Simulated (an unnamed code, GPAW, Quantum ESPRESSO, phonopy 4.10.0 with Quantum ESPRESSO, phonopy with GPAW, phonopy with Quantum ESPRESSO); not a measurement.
**HfPbO3 (Pm-3m): zone-centre modes from displaced atoms**

Is this structure of HfPbO3 (Pm-3m) stable at the zone centre, and do the programs agree?

Method: DFT LDA, scalar-relativistic, plane waves, JTH PAW pseudopotentials (first level), in Quantum ESPRESSO 7.5.

## (1) Set-up

It takes space group Pm-3m (No. 221, cubic). Conventional cell: a = 4.155 Å, b = 4.155 Å, c = 4.155 Å, α = 90.00°, β = 90.00°, γ = 90.00°. Hf has 6 O at 2.08 Å nearest. Nearest to Pb lie 12 O at 2.94 Å. Nearest to O lie 2 Hf at 2.08 Å. Farther neighbours and most contacts between anions are not listed.

Coordinates:

```cif
data_structure
_symmetry_space_group_name_H-M 'P 1'
_symmetry_Int_Tables_number 1
_cell_length_a 4.1555
_cell_length_b 4.1555
_cell_length_c 4.1555
_cell_angle_alpha 90.000
_cell_angle_beta 90.000
_cell_angle_gamma 90.000
_cell_volume 71.76
loop_
_atom_site_label
_atom_site_type_symbol
_atom_site_fract_x
_atom_site_fract_y
_atom_site_fract_z
_atom_site_occupancy
Hf1 Hf 0.50000 0.50000 0.50000 1
Pb2 Pb 0.00000 0.00000 0.00000 1
O3 O 0.00000 0.50000 0.50000 1
O4 O 0.50000 0.00000 0.50000 1
O5 O 0.50000 0.50000 0.00000 1
```

## (2) A first look

A cheap run with smearing and empty bands tells whether the crystal has a gap, which sets the smearing width and the k meshes later on.

This step: DFT LDA, scalar-relativistic, plane waves, PAW; PAW set soft_1 (unnamed code).

input.yaml reads:

```yaml
crystal:
  lattice:
    - [4.155481, 0.0, 0.0]
    - [0.0, 4.155481, 0.0]
    - [0.0, 0.0, 4.155481]
  atoms:
    - { symbol: Hf, position: [0.5, 0.5, 0.5] }
    - { symbol: Pb, position: [0.0, 0.0, 0.0] }
    - { symbol: O, position: [0.0, 0.5, 0.5] }
    - { symbol: O, position: [0.5, 0.0, 0.5] }
    - { symbol: O, position: [0.5, 0.5, 0.0] }
kpoints:
  mp_grid: { grid: [4, 4, 4] }
hamiltonian:
  xc: lda
  pseudopotentials: { kind: paw, paw: { folder: soft_1 }, xc_functional: pbe }
scf:
  occupations: { method: gaussian, width: 0.1 }
output:
  forces: true
  stress: true
  eigenvalues: true
```

Launch:

```
> dft run input.yaml --threads 4 --pin off --max-ram 9216MiB --backend cpu --events-out ev --progress --plain --runs-dir out
```

Numbers of over 12 decimals in the logs are rounded to 6 here.

The log of the run:

```text
Engine: dft, x86_64-unknown-linux-gnu
Pseudopotentials: kind: paw
Pseudopotential: Hf, paw, valence charge 26, recommended cutoff 420 eV (normal), soft_1/Hf.paw
Pseudopotential: Pb, paw, valence charge 14, recommended cutoff 420 eV (normal), soft_1/Pb.paw
Pseudopotential: O, paw, valence charge 6, recommended cutoff 420 eV (normal), soft_1/O.paw
Functional definition: SPW92
  exchange = slater_x
  correlation = pw_c
Crystal: 5 atoms, lattice volume = 71.757 Å³
Basis set: ecut = 420 eV, 1365 PW (Γ)
Bands: 35, of which v1, the nominal top of the filled ones, is band 29 counted from 1 (28 counted from 0)
Symmetry: 48 space group operations
Space group: Pm-3m (ITA 221), of the structure as read, at distance tolerance 4.2e-5 Å
k-points: 10 of 64
Non-local potential: Hf, projectors of the file, l = 0: 3, l = 1: 2, l = 2: 2, l = 3: 3
Non-local potential: Pb, projectors of the file, l = 0: 2, l = 1: 2, l = 2: 2, l = 3: 1
[...]
Σ components = -28752.423301   (vs F -28752.423301, Δ=0.00e0)
--- Forces (eV/Å), atoms counted from 1 ---
  atom   1  Hf     0.00000000     0.00000000     0.00000000
  atom   2  Pb    -0.00000000     0.00000000     0.00000000
  atom   3  O      0.00000000     0.00000000    -0.00000000
  atom   4  O      0.00000000    -0.00000000    -0.00000000
  atom   5  O      0.00000000    -0.00000000     0.00000000
  max |Σ_I F_I| component: 1.58e-28 eV/Å
--- Stress (GPa, compression-positive) ---
       -8.824625      -0.000000       0.000000
        0.000000      -8.824625       0.000000
        0.000000      -0.000000      -8.824625
  P = ⅓ Tr σ = -8.8246 GPa (-88.246 kbar)
--- Band table (eV; the first three rows and the last of 10) ---
  k-point 0: bands = [... 25 lower, 9.3891, 9.9530, 9.9530, 9.9530, 14.4153, 14.4153, 14.4153, 16.6822]
  k-point 1: bands = [... 25 lower, 9.2646, 9.3558, 9.8916, 9.8916, 14.4422, 14.4667, 15.2866, 15.2866]
  k-point 2: bands = [... 25 lower, 9.1477, 9.9198, 9.9198, 10.2768, 12.6376, 14.4696, 15.4340, 15.4340]
  k-point 9: bands = [... 25 lower, 6.4981, 10.3172, 10.3172, 10.3172, 15.9600, 15.9600, 15.9600, 18.1878]
[key lines of the parts left out:]
SCF converged after 10 iterations
Free energy (F): -28752.423301 eV
Fermi energy:    11.489938 eV
```

It took 2.4 s on 4 threads of Intel Xeon at 2.50GHz (Skylake/Cascade Lake), shared host; peak memory 0.38 GiB.

Worked out from the results:

| Quantity | Value |
| --- | --- |
| pressure | -8.825 GPa |
| gap on the k-mesh | 2.296 eV |
| volume per atom | 14.35 Å³ |

A gap of 2.3 eV opens on this mesh, so the crystal is taken as an insulator; the start stands at -8.8 GPa.

## (3) Relaxing the cell, Quantum ESPRESSO LDA

A level has its own equilibrium cell, which is sought here; levels that aren't relaxed below take the first one's cell. Plane waves with JTH PAW potentials: the basis doesn't move with the atoms and converges with the cutoff.

This step: DFT LDA, scalar-relativistic, plane waves, JTH PAW pseudopotentials (Quantum ESPRESSO 7.5).

relax.py reads:

```python
import os
import numpy as np
from ase.io import read, write
from ase.calculators.espresso import Espresso, EspressoProfile
from ase.constraints import FixSymmetry
from ase.optimize import BFGS
from ase.filters import FrechetCellFilter

def calculator(label):
    return Espresso(profile=EspressoProfile(command='mpirun -n 4 pw.x -nk 4', pseudo_dir=os.path.abspath('pseudo')), directory=label,
                    pseudopotentials={'Hf': 'Hf.upf', 'Pb': 'Pb.upf', 'O': 'O.upf'}, kpts=(6, 6, 6),
                    input_data=dict(ecutwfc=68.0, ecutrho=340.0, occupations='smearing', smearing='gaussian', degauss=0.002, conv_thr=1e-10,
                                    mixing_beta=0.7, electron_maxstep=200, tprnfor=True, tstress=True))

atoms = read('POSCAR')
atoms.set_constraint(FixSymmetry(atoms, symprec=1e-3))
atoms.calc = calculator('relax')
opt = BFGS(FrechetCellFilter(atoms), trajectory='relax.traj')
if not opt.run(fmax=0.002, steps=80):
    raise RuntimeError('relaxation not converged')
print('cell', atoms.cell.cellpar().round(4), 'volume per atom', round(atoms.get_volume() / len(atoms), 4))
```

POSCAR reads:

```
Hf Pb O 
 1.0000000000000000
     4.1554810000000000    0.0000000000000000    0.0000000000000000
     0.0000000000000000    4.1554810000000000    0.0000000000000000
     0.0000000000000000    0.0000000000000000    4.1554810000000000
 Hf  Pb  O  
   1   1   3
Direct
  0.5000000000000000  0.5000000000000000  0.5000000000000000
  0.0000000000000000  0.0000000000000000  0.0000000000000000
  0.0000000000000000  0.5000000000000000  0.5000000000000000
  0.5000000000000000  0.0000000000000000  0.5000000000000000
  0.5000000000000000  0.5000000000000000  0.0000000000000000
```

Launch:

```
> python relax.py
```

The log of the run:

```text
[clock times left out]
Step          Energy          fmax
BFGS:    0   -22438.185873        0.912733
BFGS:    1   -22438.218650        0.801354
BFGS:    2   -22438.319622        0.067465
BFGS:    3   -22438.320737        0.004369
BFGS:    4   -22438.320637        0.000112
cell [ 4.0732  4.0732  4.0732 90.     90.     90.    ] volume per atom 13.5155
```

The steps of the relaxation:

```
step  energy less that of the first step (eV)  volume (Å³)
   1                                   0.0000        71.76
   2                                  -0.0328        71.20
   3                                  -0.1337        67.30
   4                                  -0.1349        67.60
   5                                  -0.1348        67.58
```

```
conventional cell, symmetrised  before  after  change
                         a (Å)   4.155  4.073  -2.0 %
                         b (Å)   4.155  4.073  -2.0 %
                         c (Å)   4.155  4.073  -2.0 %
              volume (Å³/atom)   14.35  13.52  -5.8 %
```

The relaxed structure:

```
CELL_PARAMETERS angstrom
4.07319 0.00000 0.00000
0.00000 4.07319 0.00000
0.00000 0.00000 4.07319
ATOMIC_POSITIONS crystal
Hf 0.50000 0.50000 0.50000
Pb 0.00000 0.00000 0.00000
O 0.00000 0.50000 0.50000
O 0.50000 0.00000 0.50000
O 0.50000 0.50000 0.00000
```

Worked out from the results:

```yaml
volume_per_atom: 13.52 Å³
```

The cutoff is raised for this step, since the stress converges more slowly than the forces and a low one would shrink the cell.

## (4) Forces on displaced atoms, Quantum ESPRESSO LDA (own cell)

At the zone centre all cells move alike, so single atoms of the unit cell are moved, by 0.01 Å along the few directions that symmetry leaves unlike.

forces.py reads:

```python
import os
import numpy as np
from ase.io import read, write
from ase.calculators.espresso import Espresso, EspressoProfile
from glob import glob

def calculator(label):
    return Espresso(profile=EspressoProfile(command='mpirun -n 4 pw.x -nk 4', pseudo_dir=os.path.abspath('pseudo')), directory=label,
                    pseudopotentials={'Hf': 'Hf.upf', 'Pb': 'Pb.upf', 'O': 'O.upf'}, kpts=(6, 6, 6),
                    input_data=dict(ecutwfc=50.0, ecutrho=250.0, occupations='smearing', smearing='gaussian', degauss=0.002, conv_thr=1e-10,
                                    mixing_beta=0.7, electron_maxstep=200, tprnfor=True, tstress=False))

forces = []
for name in sorted(glob('POSCAR-*')):
    atoms = read(name, format='vasp')
    atoms.calc = calculator(name.replace('POSCAR', 'disp'))
    forces.append(atoms.get_forces())
    print(name, 'energy', round(atoms.get_potential_energy(), 6), 'eV  largest force', round(float(abs(forces[-1]).max()), 5), 'eV/A', flush=True)
np.save('forces.npy', np.array(forces))
```

POSCAR reads:

```
Hf Pb O 
 1.0000000000000000
     4.0731880000000009    0.0000000000000000    0.0000000000000000
     0.0000000000000000    4.0731880000000009    0.0000000000000000
     0.0000000000000000    0.0000000000000000    4.0731880000000009
 Hf  Pb  O  
   1   1   3
Direct
  0.5000000000000000  0.5000000000000000  0.5000000000000000
  0.0000000000000000  0.0000000000000000  0.0000000000000000
  0.0000000000000000  0.5000000000000000  0.5000000000000000
  0.5000000000000000  0.0000000000000000  0.5000000000000000
  0.5000000000000000  0.5000000000000000  0.0000000000000000
```

displace.py reads:

```python
import phonopy
from phonopy.interface.calculator import read_crystal_structure, write_supercells_with_displacements

cell, info = read_crystal_structure('POSCAR', interface_mode='vasp')
ph = phonopy.Phonopy(cell, supercell_matrix=[1, 1, 1], primitive_matrix='P')
ph.generate_displacements(distance=0.01)
write_supercells_with_displacements('vasp', ph.supercell, ph.supercells_with_displacements)
ph.save('phonopy_disp.yaml')
print(len(ph.supercells_with_displacements), 'displaced supercells of', len(ph.supercell), 'atoms')
```

Launch:

```
> python displace.py
> python forces.py
```

The log of the run:

```text
POSCAR-001 energy -22438.223138 eV  largest force 0.13367 eV/A
POSCAR-002 energy -22438.22383 eV  largest force 0.02664 eV/A
POSCAR-003 energy -22438.223288 eV  largest force 0.14011 eV/A
```

The largest force components lie between 0.027 and 0.14 eV/Å. The forces are taken at 50 Ry, well under the cutoff of the relaxation, so they carry a larger basis error.

## (5) From forces to phonons, Quantum ESPRESSO LDA (own cell)

Forces over shifts give the constants, symmetry fills in the rest, and the drift of the forces is removed so that the acoustic modes vanish at Γ.

phonons.py reads:

```python
import numpy as np
import phonopy

ph = phonopy.load('phonopy_disp.yaml', produce_fc=False, is_nac=False)
f = np.load('forces.npy')
ph.forces = f - f.mean(axis=1, keepdims=True)
ph.produce_force_constants()
ph.symmetrize_force_constants()
ph.run_qpoints([[0, 0, 0]])
print('THz', np.round(ph.qpoints.frequencies[0], 3))
ph.set_irreps([0, 0, 0], degeneracy_tolerance=0.05)
ph.show_irreps()
```

Launch:

```
> python phonons.py
```

The log of the run:

```text
THz [-3.661 -3.661 -3.661 -0.     0.     0.     3.109  3.109  3.109  4.399
  4.399  4.399 18.226 18.226 18.226]

-------------------------------
  Irreducible representations
-------------------------------
q-point: [0. 0. 0.]
Point group: m-3m
Point group at q-point: m-3m

Original rotation matrices:

     1         2         3         4         5         6
 --------  --------  --------  --------  --------  --------
  1  0  0  -1  0  0   0 -1  0   0  1  0  -1  0  0   1  0  0
  0  1  0   0 -1  0   1  0  0  -1  0  0   0 -1  0   0  1  0
  0  0  1   0  0 -1   0  0  1   0  0 -1   0  0  1   0  0 -1

     7         8         9        10        11        12
 --------  --------  --------  --------  --------  --------
  0  1  0   0 -1  0   1  0  0  -1  0  0   0 -1  0   0  1  0
 -1  0  0   1  0  0   0 -1  0   0  1  0  -1  0  0   1  0  0
  0  0  1   0  0 -1   0  0 -1   0  0  1   0  0 -1   0  0  1

    13        14        15        16        17        18
 --------  --------  --------  --------  --------  --------
 -1  0  0   1  0  0   0  1  0   0 -1  0   0  0  1   0  0 -1
  0  1  0   0 -1  0   1  0  0  -1  0  0   1  0  0  -1  0  0
  0  0 -1   0  0  1   0  0 -1   0  0  1   0  1  0   0 -1  0

    19        20        21        22        23        24
 --------  --------  --------  --------  --------  --------
  0  0  1   0  0 -1   0  0  1   0  0 -1   0  0  1   0  0 -1
  0 -1  0   0  1  0  -1  0  0   1  0  0   0  1  0   0 -1  0
  1  0  0  -1  0  0   0 -1  0   0  1  0  -1  0  0   1  0  0

    25        26        27        28        29        30
 --------  --------  --------  --------  --------  --------
  0  0 -1   0  0  1   0  0 -1   0  0  1   0  0 -1   0  0  1
  1  0  0  -1  0  0   0 -1  0   0  1  0  -1  0  0   1  0  0
  0 -1  0   0  1  0  -1  0  0   1  0  0   0  1  0   0 -1  0

    31        32        33        34        35        36
 --------  --------  --------  --------  --------  --------
  0  0 -1   0  0  1   0  1  0   0 -1  0   1  0  0  -1  0  0
[...]
37        38        39        40        41        42
 --------  --------  --------  --------  --------  --------
[...]
43        44        45        46        47        48
 --------  --------  --------  --------  --------  --------
[...]
Transformation matrix:

 1.000  0.000  0.000
 0.000  1.000  0.000
 0.000  0.000  1.000

Rotation matrices after transformation matrix:

     E         i        C4        S4       C4^2       sgh
 --------  --------  --------  --------  --------  --------
[...]
C4        S4       C4^2       sgh       C2        sgd
 --------  --------  --------  --------  --------  --------
[...]
C4^2       sgh       C2        sgd       C3        S6
 --------  --------  --------  --------  --------  --------
[...]
C2        sgd       C3        S6        C4        S4
 --------  --------  --------  --------  --------  --------
[...]
C3        S6        C2        sgd       C3        S6
 --------  --------  --------  --------  --------  --------
[...]
C4        S4        C3        S6        C4        S4
 --------  --------  --------  --------  --------  --------
[...]
0  1  0   0 -1  0   0  0  1   0  0 -1   0  0  1   0  0 -1
  1  0  0  -1  0  0   1  0  0  -1  0  0   0 -1  0   0  1  0

    C3        S6        C2        sgd       C3        S6
 --------  --------  --------  --------  --------  --------
  0 -1  0   0  1  0  -1  0  0   1  0  0   0 -1  0   0  1  0
  0  0  1   0  0 -1   0  0  1   0  0 -1   0  0 -1   0  0  1
 -1  0  0   1  0  0   0  1  0   0 -1  0   1  0  0  -1  0  0

    C2        sgd       C3        S6        C4        S4
 --------  --------  --------  --------  --------  --------
 -1  0  0   1  0  0   0  1  0   0 -1  0   1  0  0  -1  0  0
  0  0 -1   0  0  1   0  0 -1   0  0  1   0  0 -1   0  0  1
  0 -1  0   0  1  0  -1  0  0   1  0  0   0  1  0   0 -1  0

Character table:

  1 (  -3.661): T1u
    ( 3,   0.0) ( 3, 180.0) ( 1,   0.0) ( 1, 180.0) ( 1, 180.0) ( 1,   0.0)
    ( 1,   0.0) ( 1, 180.0) ( 1, 180.0) ( 1,   0.0) ( 1, 180.0) ( 1,   0.0)
    ( 1, 180.0) ( 1,   0.0) ( 1, 180.0) ( 1,   0.0) ( 0,   0.0) ( 0,   0.0)
    ( 1, 180.0) ( 1,   0.0) ( 0,   0.0) ( 0,   0.0) ( 1,   0.0) ( 1, 180.0)
    ( 0,   0.0) ( 0,   0.0) ( 1, 180.0) ( 1,   0.0) ( 0,   0.0) ( 0,   0.0)
    ( 1,   0.0) ( 1, 180.0) ( 0,   0.0) ( 0,   0.0) ( 1,   0.0) ( 1, 180.0)
    ( 0,   0.0) ( 0,   0.0) ( 1, 180.0) ( 1,   0.0) ( 0,   0.0) ( 0,   0.0)
    ( 1, 180.0) ( 1,   0.0) ( 0,   0.0) ( 0,   0.0) ( 1,   0.0) ( 1, 180.0)

  4 (   0.000): T1u
    ( 3,   0.0) ( 3, 180.0) ( 1,   0.0) ( 1, 180.0) ( 1, 180.0) ( 1,   0.0)
    ( 1,   0.0) ( 1, 180.0) ( 1, 180.0) ( 1,   0.0) ( 1, 180.0) ( 1,   0.0)
    ( 1, 180.0) ( 1,   0.0) ( 1, 180.0) ( 1,   0.0) ( 0,   0.0) ( 0,   0.0)
    ( 1, 180.0) ( 1,   0.0) ( 0,   0.0) ( 0,   0.0) ( 1,   0.0) ( 1, 180.0)
    ( 0,   0.0) ( 0,   0.0) ( 1, 180.0) ( 1,   0.0) ( 0,   0.0) ( 0,   0.0)
    ( 1,   0.0) ( 1, 180.0) ( 0,   0.0) ( 0,   0.0) ( 1,   0.0) ( 1, 180.0)
    ( 0,   0.0) ( 0,   0.0) ( 1, 180.0) ( 1,   0.0) ( 0,   0.0) ( 0,   0.0)
    ( 1, 180.0) ( 1,   0.0) ( 0,   0.0) ( 0,   0.0) ( 1,   0.0) ( 1, 180.0)

  7 (   3.109): T2u
[...]
10 (   4.399): T1u
[...]
13 (  18.226): T1u
    ( 3,   0.0) ( 3, 180.0) ( 1,   0.0) ( 1, 180.0) ( 1, 180.0) ( 1,   0.0)
    ( 1,   0.0) ( 1, 180.0) ( 1, 180.0) ( 1,   0.0) ( 1, 180.0) ( 1,   0.0)
    ( 1, 180.0) ( 1,   0.0) ( 1, 180.0) ( 1,   0.0) ( 0,   0.0) ( 0,   0.0)
    ( 1, 180.0) ( 1,   0.0) ( 0,   0.0) ( 0,   0.0) ( 1,   0.0) ( 1, 180.0)
    ( 0,   0.0) ( 0,   0.0) ( 1, 180.0) ( 1,   0.0) ( 0,   0.0) ( 0,   0.0)
    ( 1,   0.0) ( 1, 180.0) ( 0,   0.0) ( 0,   0.0) ( 1,   0.0) ( 1, 180.0)
    ( 0,   0.0) ( 0,   0.0) ( 1, 180.0) ( 1,   0.0) ( 0,   0.0) ( 0,   0.0)
    ( 1, 180.0) ( 1,   0.0) ( 0,   0.0) ( 0,   0.0) ( 1,   0.0) ( 1, 180.0)
```

Worked out from the results:

| Property | Result |
| --- | --- |
| highest optical zone-centre mode (no LO-TO term) | 608.0 cm⁻¹ |
| lowest optical zone-centre mode | -122.1 cm⁻¹ |

No LO-TO term; unit eigenvectors of the mass-weighted matrix. The modes at Γ (shares of kinetic energy by element, %) (negative means imaginary):

```
mode  frequency (cm⁻¹)  symmetry  Hf %  Pb %  O %
   1            -122.1       T1u     5    33   62
   2            -122.1       T1u     5    33   62
   3            -122.1       T1u     5    33   62
   4               0.0       T1u    41    48   11
   5               0.0       T1u    41    48   11
   6               0.0       T1u    41    48   11
   7             103.7       T2u     0     0  100
   8             103.7       T2u     0     0  100
   9             103.7       T2u     0     0  100
  10             146.7       T1u    51    19   30
  11             146.7       T1u    51    19   30
  12             146.7       T1u    51    19   30
  13             608.0       T1u     3     0   97
  14             608.0       T1u     3     0   97
  15             608.0       T1u     3     0   97
```

Displacements in mode 3 (-122.1 cm⁻¹), the largest set to 1:
```
Hf1 -0.01 -0.02 -0.13
Pb2  0.03  0.05  0.30
O3  -0.04 -0.17 -1.00
O4  -0.09 -0.07 -1.00
O5  -0.09 -0.17 -0.42
```

Displacements in mode 13 (608.0 cm⁻¹), the largest set to 1:
```
Hf1 -0.05  0.00  0.00
Pb2  0.00  0.00  0.00
O3   1.00  0.00  0.00
O4  -0.18  0.00  0.00
O5  -0.18  0.00  0.00
```

The lowest optical mode at Γ is imaginary, 122i cm⁻¹.

[end of part 1 of 3]

[Host names and launcher messages were left out of these logs when they were recorded.]

[Logs are printed without paths, hosts, clocks, repeated set-up lines and the standing remarks that a program may print on its own settings, such as how far it seeks lower states.]

[Hosts, paths, dates, database ids (printed as entryN), source tags and the programs' standing remarks are cut or masked in the printed files.]
